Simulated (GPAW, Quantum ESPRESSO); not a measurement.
# Near-edge structure at the C K edge of TaC (Fm-3m)

Aim: the C K edge of TaC (Fm-3m) by two routes, a Lanczos recursion (XSpectra) and a sum over empty bands (GPAW), to see which features are robust.

Method: core-hole supercells, plane-wave PAW PBE, without spin-orbit coupling (first program; GPAW 26.7.0 follows as the second), in Quantum ESPRESSO 7.5.

Report form: the programs' logs are mostly left out.

The database entry behind the starting cell differs from later determinations by our own check (0.1 to 0.3 % short, probably kX units), so it need not match the best structure at ambient conditions.

### 1. The structure

Symmetry: Fm-3m, No. 225, cubic system. The conventional cell has a = 4.446 Å, b = 4.446 Å, c = 4.446 Å, α = 90.00°, β = 90.00°, γ = 90.00°. Nearest to Ta lie 6 C at 2.22 Å. Nearest to C lie 6 Ta at 2.22 Å. Farther neighbours are not listed.

### 2. Ground state of the crystal (Quantum ESPRESSO)

A plain self-consistent run shows whether there is a gap, which decides the set-up of the core-hole run.

The PAW data sets are made with ld1.x, with reconstruction data.

Input file scf.in:

```
&control
   calculation='scf', prefix='x', pseudo_dir='../pp', outdir='tmp', tprnfor=.true.
/
&system
   ibrav=0, nat=2, ntyp=2, nbnd=13
   ecutwfc=43, ecutrho=360
   occupations='smearing', smearing='mv', degauss=0.015
/
&electrons
   conv_thr=2.0e-08, electron_maxstep=120
   mixing_beta=0.5
/
ATOMIC_SPECIES
Ta 1.0 Ta.pbe-spn-kjpaw.UPF
C3 1.0 C.pbe-n-kjpaw.UPF
CELL_PARAMETERS angstrom
  0.00000000 2.22300000 2.22300000
  2.22300000 0.00000000 2.22300000
  2.22300000 2.22300000 0.00000000
ATOMIC_POSITIONS crystal
Ta   0.00000000 0.00000000 0.00000000
C3   0.50000000 0.50000000 0.50000000
K_POINTS automatic
10 10 10 0 0 0
```

Started as:

```bash
$ OMP_NUM_THREADS=1 mpirun --oversubscribe --bind-to none -np 4 pw.x -nk 4 -in scf.in > scf.out
```

Run time: 4.7 s. Hardware: 4 MPI ranks of Arm Neoverse V1, shared host; peak memory 0.07 GiB.

Absorbing atoms carry a label of their own (element plus a letter or digit), as the spectrum program needs them as separate species.

The mesh shows no gap, so the system is treated as a metal and the core electron is put at the Fermi level (neutral cell).

### 3. Spectrum without a core hole, C atom 2 (Quantum ESPRESSO)

Without a hole the spectrum is the empty density of states of the right symmetry on the absorber, weighted by matrix elements. It needs only the small cell and serves as the baseline.

The absorber has 6 Ta at 2.22 Å (octahedral, site symmetry m-3m).

Input file xspectra.in:

```
&input_xspectra
   calculation='xanes_dipole', edge='K'
   prefix='x', outdir='tmp', xiabs=2, xe0=20.0009
   xonly_plot=.false., x_save_file='xanes.sav'
   xniter=3000, xcheck_conv=20, xerror=0.005
   xcoordcrys=.false., xepsilon(1)=1, xepsilon(2)=0, xepsilon(3)=0
/
&plot
   xnepoint=413, xemin=-10, xemax=45, terminator=.true., cut_occ_states=.true.
   xgamma=0.4
/
&pseudos
   filecore='../C.wfc'
/
&cut_occ
   cut_desmooth=0.1, cut_stepl=0.05, cut_stepu=0.05, cut_ierror=1e-5
/
11 11 11 0 0 0
```

Started as:

```bash
$ OMP_NUM_THREADS=1 mpirun --oversubscribe --bind-to none -np 4 xspectra.x -nk 4 -in xspectra.in > xspectra.out
```

Elapsed: 23 s, on 4 MPI ranks; peak memory 0.12 GiB; 89 s of CPU time.

The C K spectrum, C atom 2, no core hole (energy from the energy zero of the input (xe0, at the border of filled and empty states); intensity scaled to a mean of 1 over the first 20 eV; the points at xe0, where the cut of filled states can leave a spike, are interpolated):

| E (eV) | intensity |
| --- | --- |
| -2.0 | 0.05 |
| -1.5 | 0.07 |
| -1.0 | 0.10 |
| -0.5 | 0.18 |
| 0.0 | 0.43 |
| 0.5 | 0.62 |
| 1.0 | 0.69 |
| 1.5 | 0.76 |
| 2.0 | 0.89 |
| 2.5 | 0.95 |
| 3.0 | 1.08 |
| 3.5 | 1.32 |
| 4.0 | 1.22 |
| 4.5 | 0.95 |
| 5.0 | 0.75 |
| 5.5 | 0.61 |
| 6.0 | 0.75 |
| 6.5 | 0.85 |
| 7.0 | 0.80 |
| 7.5 | 0.85 |
| 8.0 | 1.06 |
| 8.5 | 1.16 |
| 9.0 | 1.07 |
| 9.5 | 1.41 |
| 10.0 | 1.93 |
| 10.5 | 1.57 |
| 11.0 | 1.36 |
| 11.5 | 1.48 |
| 12.0 | 2.00 |
| 12.5 | 2.01 |
| 13.0 | 2.01 |
| 13.5 | 1.64 |
| 14.0 | 1.39 |
| 14.5 | 1.06 |
| 15.0 | 0.74 |
| 15.5 | 0.73 |
| 16.0 | 0.65 |
| 16.5 | 0.81 |
| 17.0 | 0.77 |
| 17.5 | 0.54 |
| 18.0 | 0.41 |
| 18.5 | 0.24 |
| 19.0 | 0.20 |
| 19.5 | 0.24 |
| 20.0 | 0.36 |
| 20.5 | 0.44 |
| 21.0 | 0.42 |
| 21.5 | 0.41 |
| 22.0 | 0.31 |
| 22.5 | 0.25 |
| 23.0 | 0.24 |
| 23.5 | 0.23 |
| 24.0 | 0.32 |
| 24.5 | 0.57 |
| 25.0 | 0.68 |
| 25.5 | 0.55 |
| 26.0 | 0.40 |
| 26.5 | 0.41 |
| 27.0 | 0.48 |
| 27.5 | 0.66 |
| 28.0 | 0.81 |
| 28.5 | 0.87 |
| 29.0 | 1.11 |
| 29.5 | 1.44 |
| 30.0 | 1.46 |
| 30.5 | 1.61 |
| 31.0 | 1.40 |
| 31.5 | 1.00 |
| 32.0 | 0.88 |

Main maxima below 24 eV (height): 3.6 eV (1.32), 6.4 eV (0.86), 8.4 eV (1.18), 10.0 eV (1.94), 12.2 eV (2.06) and 12.8 eV (2.07). A K edge sees empty p states; the first features are C p mixed into the empty d states of the Ta neighbours, and the broad ones above probably into the cations' higher empty bands.

### 4. Another broadening

The final state's lifetime shortens with energy, so measured features broaden above the edge; the saved Lanczos coefficients are redrawn with a width that grows.

Input file xspectra_plot.in:

```
&input_xspectra
   calculation='xanes_dipole', edge='K'
   prefix='x', outdir='tmp', xiabs=2, xe0=20.0009
   xonly_plot=.true., x_save_file='xanes.sav'
   xniter=3000, xcheck_conv=20, xerror=0.005
   xcoordcrys=.false., xepsilon(1)=1, xepsilon(2)=0, xepsilon(3)=0
/
&plot
   xnepoint=413, xemin=-10, xemax=45, terminator=.true., cut_occ_states=.true.
   gamma_mode='variable', gamma_energy(1)=4, gamma_energy(2)=25, gamma_value(1)=0.3, gamma_value(2)=2.5
/
&pseudos
   filecore='../C.wfc'
/
&cut_occ
   cut_desmooth=0.1, cut_stepl=0.05, cut_stepu=0.05, cut_ierror=1e-5
/
11 11 11 0 0 0
```

Started as:

```bash
$ OMP_NUM_THREADS=1 xspectra.x -in xspectra_plot.in > xspectra_plot.out
```

It took 10 s on 1 MPI rank; peak memory 0.13 GiB.

With a Lorentzian half width 0.3 eV up to 4 eV, rising linearly to 2.5 eV at 25 eV, the maxima are 0.4 eV (0.67), 1.2 eV (0.83), 2.1 eV (1.01), 3.5 eV (1.45), 10.2 eV (1.51) and 12.3 eV (1.62).

### 5. Reference energy of the supercell (Quantum ESPRESSO)

The photon energy needs a difference of total energies, so the cell and mesh of the coming hole run are first run without a hole.

Input file scf.in:

```
&control
   calculation='scf', prefix='x', pseudo_dir='../pp', outdir='tmp', tprnfor=.true.
/
&system
   ibrav=0, nat=12, ntyp=2, nbnd=63
   ecutwfc=43, ecutrho=360
   occupations='smearing', smearing='mv', degauss=0.015
/
&electrons
   conv_thr=1.2e-07, electron_maxstep=120
   mixing_beta=0.5
/
ATOMIC_SPECIES
Ta 1.0 Ta.pbe-spn-kjpaw.UPF
C 1.0 C.pbe-n-kjpaw.UPF
CELL_PARAMETERS angstrom
  2.22300000 4.44600000 2.22300000
  4.44600000 -2.22300000 -2.22300000
  -2.22300000 4.44600000 -2.22300000
ATOMIC_POSITIONS crystal
Ta   0.00000000 0.00000000 0.00000000
Ta   0.50000000 0.33333333 0.16666667
Ta   0.00000000 0.66666667 0.33333333
Ta   0.00000000 0.33333333 0.66666667
Ta   0.50000000 0.66666667 0.83333333
Ta   0.50000000 0.00000000 0.50000000
C    0.75000000 0.00000000 0.75000000
C    0.25000000 0.33333333 0.91666667
C    0.75000000 0.66666667 0.08333333
C    0.75000000 0.33333333 0.41666667
C    0.25000000 0.66666667 0.58333333
C    0.25000000 0.00000000 0.25000000
K_POINTS automatic
5 6 6 0 0 0
```

Started as:

```bash
$ OMP_NUM_THREADS=1 mpirun --oversubscribe --bind-to none -np 4 pw.x -nk 4 -in scf.in > scf.out
```

Run time: 2.5 min. Hardware: 4 MPI ranks; peak memory 0.26 GiB; 10 min of CPU time.

Reference energy: -2554017.846 eV with the cores included.

### 6. The atom with a core hole (Quantum ESPRESSO)

The frozen core must hold the hole, so the absorber gets a data set of its own.

Input file C.pbe-n-kjpaw-1sch.ld1.in:

```
&input
   title='C', zed=6., rel=1, iswitch=3, dft='PBE',
   config='1s1 2s2 2p3'
/
&inputp
   file_pseudopw='C.pbe-n-kjpaw-1sch.UPF', author='',
   lpaw=.true.,
   pseudotype=3,
   lloc=-1,
   rcloc=0.9,
   which_augfun='PSQ',
   rmatch_augfun_nc=.true.,
   nlcc=.true.,
   new_core_ps=.true.,
   rcore=0.7,
   tm=.true.,
   zval=5,
   lgipaw_reconstruction=.true., use_paw_as_gipaw=.true.
/
4
2S  1  0  2.00  0.00  1.00  1.20  0.0
2S  1  0  0.00  3.00  1.00  1.20  0.0
2P  2  1  3.00  0.00  0.90  1.40  0.0
2P  2  1  0.00  0.05  0.90  1.40  0.0
```

Started as:

```bash
$ ld1.x < C.pbe-n-kjpaw-1sch.ld1.in > C.pbe-n-kjpaw-1sch.ld1.out
```

Elapsed: 0.72 s, on 1 MPI rank; peak memory 0.12 GiB.

Removing the core electron and adding it to the valence shell costs the free atom 290.2 eV.

### 7. Supercell with XCH, C atom 2 (Quantum ESPRESSO)

The holes are 5.4 Å apart. The excited electron is kept in the cell, where it fills the lowest empty states and screens the hole.

Changes to scf.in since step 5:

```diff
@@ -4,3 +4,3 @@
 &system
-   ibrav=0, nat=12, ntyp=2, nbnd=63
+   ibrav=0, nat=12, ntyp=3, nbnd=64
    ecutwfc=43, ecutrho=360
@@ -14,2 +14,3 @@
 Ta 1.0 Ta.pbe-spn-kjpaw.UPF
+C0 1.0 C.pbe-n-kjpaw-1sch.UPF
 C 1.0 C.pbe-n-kjpaw.UPF
@@ -26,3 +27,3 @@
 Ta   0.50000000 0.00000000 0.50000000
-C    0.75000000 0.00000000 0.75000000
+C0   0.75000000 0.00000000 0.75000000
 C    0.25000000 0.33333333 0.91666667
```

Started as:

```bash
$ OMP_NUM_THREADS=1 mpirun --oversubscribe --bind-to none -np 4 pw.x -nk 4 -in scf.in > scf.out
```

Elapsed: 2.4 min, on 4 MPI ranks; peak memory 0.26 GiB.

Energy with the hole: -2553728.532 eV, cores included.

### 8. Spectrum with XCH, C atom 2 (Quantum ESPRESSO)

The Lanczos recursion gives the spectrum without computing empty bands; each polarisation needs a run of its own on the full k mesh. xe0 is set between filled and empty states, and states below it are cut, here at the Fermi level, which holds the excited electron. The file of filecore holds the core orbital, taken from the hole-free data set.

Changes to xspectra.in since step 3:

```diff
@@ -2,3 +2,3 @@
    calculation='xanes_dipole', edge='K'
-   prefix='x', outdir='tmp', xiabs=2, xe0=20.0009
+   prefix='x', outdir='tmp', xiabs=2, xe0=20.2423
    xonly_plot=.false., x_save_file='xanes.sav'
@@ -17,2 +17,2 @@
 /
-11 11 11 0 0 0
+6 7 7 0 0 0
```

xspectra_1.in, as its differences from xspectra.in of step 8:

```diff
@@ -5,3 +5,3 @@
    xniter=3000, xcheck_conv=20, xerror=0.005
-   xcoordcrys=.false., xepsilon(1)=1, xepsilon(2)=0, xepsilon(3)=0
+   xcoordcrys=.false., xepsilon(1)=0, xepsilon(2)=1, xepsilon(3)=0
 /
```

Started as:

```bash
$ OMP_NUM_THREADS=1 mpirun --oversubscribe --bind-to none -np 4 xspectra.x -nk 4 -in xspectra.in > xspectra.out
```

Run time: 6 min. Hardware: 4 MPI ranks; peak memory 0.16 GiB.

The C K spectrum, C atom 2, excited-electron core hole (neutral cell) (energy from the energy zero of the input (xe0, at the border of filled and empty states); intensity scaled to a mean of 1 over the first 20 eV; the points at xe0, where the cut of filled states can leave a spike, are interpolated):

```
E (eV)  intensity
 -2.00       0.07
 -1.25       0.11
 -0.50       0.24
  0.25       0.73
  1.00       1.07
  1.75       1.26
  2.50       1.52
  3.25       1.53
  4.00       1.04
  4.75       0.89
  5.50       0.92
  6.25       1.03
  7.00       1.29
  7.75       1.46
  8.50       1.78
  9.25       2.01
 10.00       1.46
 10.75       1.41
 11.50       1.63
 12.25       1.17
 13.00       0.97
 13.75       0.71
 14.50       0.49
 15.25       0.44
 16.00       0.54
 16.75       0.48
 17.50       0.30
 18.25       0.16
 19.00       0.19
 19.75       0.33
 20.50       0.43
 21.25       0.34
 22.00       0.27
 22.75       0.24
 23.50       0.35
 24.25       0.72
 25.00       0.66
 25.75       0.46
 26.50       0.61
 27.25       1.06
 28.00       1.12
 28.75       1.44
 29.50       1.30
 30.25       1.01
 31.00       0.70
 31.75       0.51
```

Main maxima below 24 eV (height): 2.9 eV (1.61), 9.1 eV (2.05), 11.2 eV (1.70), 16.3 eV (0.58) and 20.4 eV (0.43). 

The total-energy difference is 289.31 eV. One term is added: -6.71 eV, since the hole is spin-paired here and a spin-polarised one costs that much less in the free atom (computed apart). The photon energy is then 282.60 eV. The functional leaves an error of a few eV in such absolute values.

### 9. Another broadening

Changes to xspectra_plot.in since step 4:

```diff
@@ -2,3 +2,3 @@
    calculation='xanes_dipole', edge='K'
-   prefix='x', outdir='tmp', xiabs=2, xe0=20.0009
+   prefix='x', outdir='tmp', xiabs=2, xe0=20.2423
    xonly_plot=.true., x_save_file='xanes.sav'
@@ -17,2 +17,2 @@
 /
-11 11 11 0 0 0
+6 7 7 0 0 0
```

Started as:

```bash
$ OMP_NUM_THREADS=1 xspectra.x -in xspectra_plot.in > xspectra_plot.out
```

Elapsed: 8.1 s, on 1 MPI rank; peak memory 0.05 GiB.

With a Lorentzian half width 0.3 eV up to 4 eV, rising linearly to 2.5 eV at 25 eV, the maxima are 2.9 eV (1.70) and 9.0 eV (1.69).

### 10. The field without a hole (GPAW)

The second program starts from its own ground state, on the same cell and functional.

Input file scf.py:

```python
import numpy as np
from ase import Atoms
from ase.parallel import parprint, paropen
from gpaw import GPAW, PW, FermiDirac, Mixer, MixerDif, setup_paths
from gpaw.test import gen
setup_paths.insert(0, '.')
gen('C', name='nch1s', xcname='PBE', corehole=(1, 0, 0), write_xml=True)
from gpaw.mpi import world
world.barrier()

atoms = Atoms('TaC',
    cell=[[0, 2.223, 2.223],
     [2.223, 0, 2.223],
     [2.223, 2.223, 0]],
    scaled_positions=[[0, 0, 0],
     [0.5, 0.5, 0.5]],
    pbc=True)
atoms.calc = calc = GPAW(legacy_gpaw=True, mode=PW(500, force_complex_dtype=True), xc='PBE', setups={1: 'nch1s'},
    kpts={'size': (10, 10, 10), 'gamma': True}, occupations=FermiDirac(0.05),
    charge=0, mixer=Mixer(0.1, 5, 50), maxiter=150,
    convergence={'density': 0.0001, 'eigenstates': 1e-6}, txt='scf.txt')
energy = atoms.get_potential_energy() + calc.get_reference_energy()
ef = calc.get_fermi_level()
out = dict(energy=energy, fermi=ef, forces=atoms.get_forces().tolist())
parprint(f'all-electron energy {energy:.4f} eV, Fermi level {ef:.4f} eV')
ev = np.array([[calc.get_eigenvalues(k, s) for k in range(len(calc.get_ibz_k_points()))] for s in range(calc.get_number_of_spins())])
out['homo'], out['lumo'], out['counts'] = ev[ev < ef].max(), ev[ev > ef].min(), sorted(set((ev < ef).sum((0, 2)).tolist()))
out['filled'] = (ev[:, 0] < ef).sum(1).tolist()
import json
with paropen('out.json', 'w') as f:
    json.dump(out, f)
```

Started as:

```bash
$ OMP_NUM_THREADS=1 mpirun -n 4 gpaw python scf.py
```

The mesh shows no gap, so the system is treated as a metal and the core electron is put at the Fermi level (neutral cell).

### 11. Spectrum without a core hole, C atom 2 (GPAW)

Without a hole the spectrum is the empty density of states of the right symmetry on the absorber, weighted by matrix elements. It needs only the small cell and serves as the baseline. The data set with a hole of occupation 0 only carries the core orbital.

Input file xas.py:

```python
import numpy as np
from ase import Atoms
from ase.parallel import parprint, paropen
from gpaw import GPAW, PW, FermiDirac, Mixer, MixerDif, setup_paths
from gpaw.test import gen
setup_paths.insert(0, '.')
gen('C', name='nch1s', xcname='PBE', corehole=(1, 0, 0), write_xml=True)
from gpaw.mpi import world
world.barrier()

atoms = Atoms('TaC',
    cell=[[0, 2.223, 2.223],
     [2.223, 0, 2.223],
     [2.223, 2.223, 0]],
    scaled_positions=[[0, 0, 0],
     [0.5, 0.5, 0.5]],
    pbc=True)
atoms.calc = calc = GPAW(legacy_gpaw=True, mode=PW(500, force_complex_dtype=True), xc='PBE', setups={1: 'nch1s'},
    kpts={'size': (13, 13, 13), 'gamma': True}, occupations=FermiDirac(0.1),
    charge=0, mixer=Mixer(0.1, 5, 50), maxiter=150,
    convergence={'density': 0.0001, 'eigenstates': 1e-6}, txt='scf.txt')
energy = atoms.get_potential_energy() + calc.get_reference_energy()
ef = calc.get_fermi_level()
out = dict(energy=energy, fermi=ef, forces=atoms.get_forces().tolist())
parprint(f'all-electron energy {energy:.4f} eV, Fermi level {ef:.4f} eV')
ev = np.array([[calc.get_eigenvalues(k, s) for k in range(len(calc.get_ibz_k_points()))] for s in range(calc.get_number_of_spins())])
out['homo'], out['lumo'], out['counts'] = ev[ev < ef].max(), ev[ev > ef].min(), sorted(set((ev < ef).sum((0, 2)).tolist()))
out['filled'] = (ev[:, 0] < ef).sum(1).tolist()

from ase.units import Ha
from gpaw.xas import dipole_matrix_elements
nb = int(calc.get_number_of_electrons() / 2) + 21
top = nb
nscf = calc.fixed_density(kpts={'size': (11, 11, 11), 'gamma': True},
    convergence={'eigenstates': 1.0}, txt='nscf.txt')
nscf.diagonalize_full_hamiltonian(nbands=nb)
cell = atoms.cell.array
ops = [cell.T @ U.T @ np.linalg.inv(cell.T) for U in nscf.wfs.kd.symmetry.op_scc]
E = np.arange(-25, 34, 0.1)
fwhm = np.interp(E, [4, 25], [0.9, 3.5])
Y, X, zero, highest = 0, 0, 1e9, 1e9
for spin in range(nscf.get_number_of_spins()):
    wfs = nscf.wfs
    mine = wfs.bd.get_slice()  # this rank's bands
    A = dipole_matrix_elements(wfs.setups[1])
    eps = np.zeros((wfs.kd.nibzkpts, nb))
    d = np.zeros((3, A.shape[1], wfs.kd.nibzkpts, nb), complex)
    for kpt in wfs.kpt_u:
        if kpt.s == spin and 1 in kpt.P_ani:
            eps[kpt.k, mine] = kpt.eps_n * Ha
            d[:, :, kpt.k, mine] = (kpt.weight * wfs.nspins / 2) ** 0.5 * np.inner(A, kpt.P_ani[1])
    world.sum(eps)
    world.sum(d)
    T = np.einsum('amkn,bmkn->abkn', d, d.conj()).real
    T = sum(np.einsum('ai,ijkn,bj->abkn', R, T, R) for R in ops) / len(ops)
    empty = eps > ef
    zero, highest = min(zero, eps[empty].min()), min(highest, eps[:, top - 1].min())
    lines = [(eps, T, empty)] if spin == 0 else lines + [(eps, T, empty)]
for eps, T, empty in lines:
    f = np.einsum('aakn->akn', T).reshape(3, -1)
    x = eps.ravel() - zero
    w = np.interp(x, E, fwhm) / 2.35482
    g = np.exp(-0.5 * ((E[:, None] - x) / w) ** 2) / (w * (2 * np.pi) ** 0.5)
    Y = Y + (f * empty.ravel()) @ g.T
    X = X + (f * ~empty.ravel()) @ g.T
out.update(E=E.round(2).tolist(), xas=Y.tolist(), xes=X.tolist(), zero=zero, valid=highest - zero, nk=len(eps), nb=nb)
for i in range(0, len(E), 10):
    parprint(f'{E[i]:7.2f}', *(f'{v:10.3e}' for v in Y[:, i]))
import json
with paropen('out.json', 'w') as f:
    json.dump(out, f)
```

Started as:

```bash
$ OMP_NUM_THREADS=1 mpirun -n 4 gpaw python xas.py
```

The C K spectrum, C atom 2, no core hole (energy from the lowest empty level; intensity scaled to a mean of 1 over the first 20 eV):

```
E (eV)  intensity
 -2.00       0.00
 -1.25       0.00
 -0.50       0.09
  0.25       0.61
  1.00       0.75
  1.75       0.84
  2.50       1.02
  3.25       1.44
  4.00       1.31
  4.75       0.70
  5.50       0.53
  6.25       0.79
  7.00       0.78
  7.75       0.96
  8.50       1.14
  9.25       1.40
 10.00       1.67
 10.75       1.52
 11.50       1.62
 12.25       1.94
 13.00       1.88
 13.75       1.47
 14.50       1.02
 15.25       0.74
 16.00       0.65
 16.75       0.60
 17.50       0.50
 18.25       0.35
 19.00       0.26
 19.75       0.26
 20.50       0.30
 21.25       0.32
 22.00       0.30
 22.75       0.29
 23.50       0.31
 24.25       0.36
 25.00       0.41
 25.75       0.46
 26.50       0.50
 27.25       0.58
 28.00       0.72
 28.75       0.92
 29.50       1.12
 30.25       1.23
 31.00       1.21
 31.75       1.07
```

Main maxima below 24 eV (height): 3.5 eV (1.55), 10.0 eV (1.67) and 12.5 eV (1.97). 

The same matrix elements for filled bands give the C K emission of C atom 2 (ground-state approximation; energy from the lowest empty level, largest value 1):

| E (eV) | emission |
| --- | --- |
| -24.00 | 0.00 |
| -23.25 | 0.00 |
| -22.50 | 0.00 |
| -21.75 | 0.00 |
| -21.00 | 0.00 |
| -20.25 | 0.00 |
| -19.50 | 0.00 |
| -18.75 | 0.00 |
| -18.00 | 0.00 |
| -17.25 | 0.00 |
| -16.50 | 0.00 |
| -15.75 | 0.00 |
| -15.00 | 0.00 |
| -14.25 | 0.00 |
| -13.50 | 0.00 |
| -12.75 | 0.00 |
| -12.00 | 0.01 |
| -11.25 | 0.01 |
| -10.50 | 0.00 |
| -9.75 | 0.00 |
| -9.00 | 0.01 |
| -8.25 | 0.05 |
| -7.50 | 0.15 |
| -6.75 | 0.24 |
| -6.00 | 0.28 |
| -5.25 | 0.80 |
| -4.50 | 0.82 |
| -3.75 | 0.37 |
| -3.00 | 0.22 |
| -2.25 | 0.16 |
| -1.50 | 0.16 |
| -0.75 | 0.15 |
| 0.00 | 0.05 |
| 0.75 | 0.00 |
| 1.50 | 0.00 |
| 2.25 | 0.00 |
| 3.00 | 0.00 |

Emission maxima: -4.8 eV (1.00).

### 12. Reference energy of the supercell (GPAW)

Total energies of two programs can't be mixed, so the cell and mesh of GPAW's hole run get a reference energy of their own.

Changes to scf.py since step 10:

```diff
@@ -10,11 +10,21 @@
 
-atoms = Atoms('TaC',
-    cell=[[0, 2.223, 2.223],
-     [2.223, 0, 2.223],
-     [2.223, 2.223, 0]],
+atoms = Atoms('Ta6C6',
+    cell=[[2.223, 4.446, 2.223],
+     [4.446, -2.223, -2.223],
+     [-2.223, 4.446, -2.223]],
     scaled_positions=[[0, 0, 0],
-     [0.5, 0.5, 0.5]],
+     [0.5, 0.33333333, 0.16666667],
+     [0, 0.66666667, 0.33333333],
+     [0, 0.33333333, 0.66666667],
+     [0.5, 0.66666667, 0.83333333],
+     [0.5, 0, 0.5],
+     [0.75, 0, 0.75],
+     [0.25, 0.33333333, 0.91666667],
+     [0.75, 0.66666667, 0.08333333],
+     [0.75, 0.33333333, 0.41666667],
+     [0.25, 0.66666667, 0.58333333],
+     [0.25, 0, 0.25]],
     pbc=True)
-atoms.calc = calc = GPAW(legacy_gpaw=True, mode=PW(500, force_complex_dtype=True), xc='PBE', setups={1: 'nch1s'},
-    kpts={'size': (10, 10, 10), 'gamma': True}, occupations=FermiDirac(0.05),
+atoms.calc = calc = GPAW(legacy_gpaw=True, mode=PW(500, force_complex_dtype=True), xc='PBE', setups={6: 'nch1s'},
+    kpts={'size': (4, 5, 5), 'gamma': True}, occupations=FermiDirac(0.1),
     charge=0, mixer=Mixer(0.1, 5, 50), maxiter=150,
```

Started as:

```bash
$ OMP_NUM_THREADS=1 mpirun -n 4 gpaw python scf.py
```

Reference energy: -2551322.003 eV with the cores included.

(Part 1 of 2 ends here.)

[Logs are printed without paths, hosts, clocks, repeated set-up lines and the standing remarks that a program may print on its own settings, such as how far it seeks lower states.]

[Hosts, paths, dates, database ids (printed as entryN), source tags and the programs' standing remarks are cut or masked in the printed files.]

[Lists of maxima count a maximum above −3 eV only where it reaches 4 % of the highest in the window and stands out from its surroundings by 2 % of it (1.5 % where it reaches 55 %); shoulders and weaker maxima are passed over, and of the rest the first, up to two pre-edge ones and the few strongest are named.]
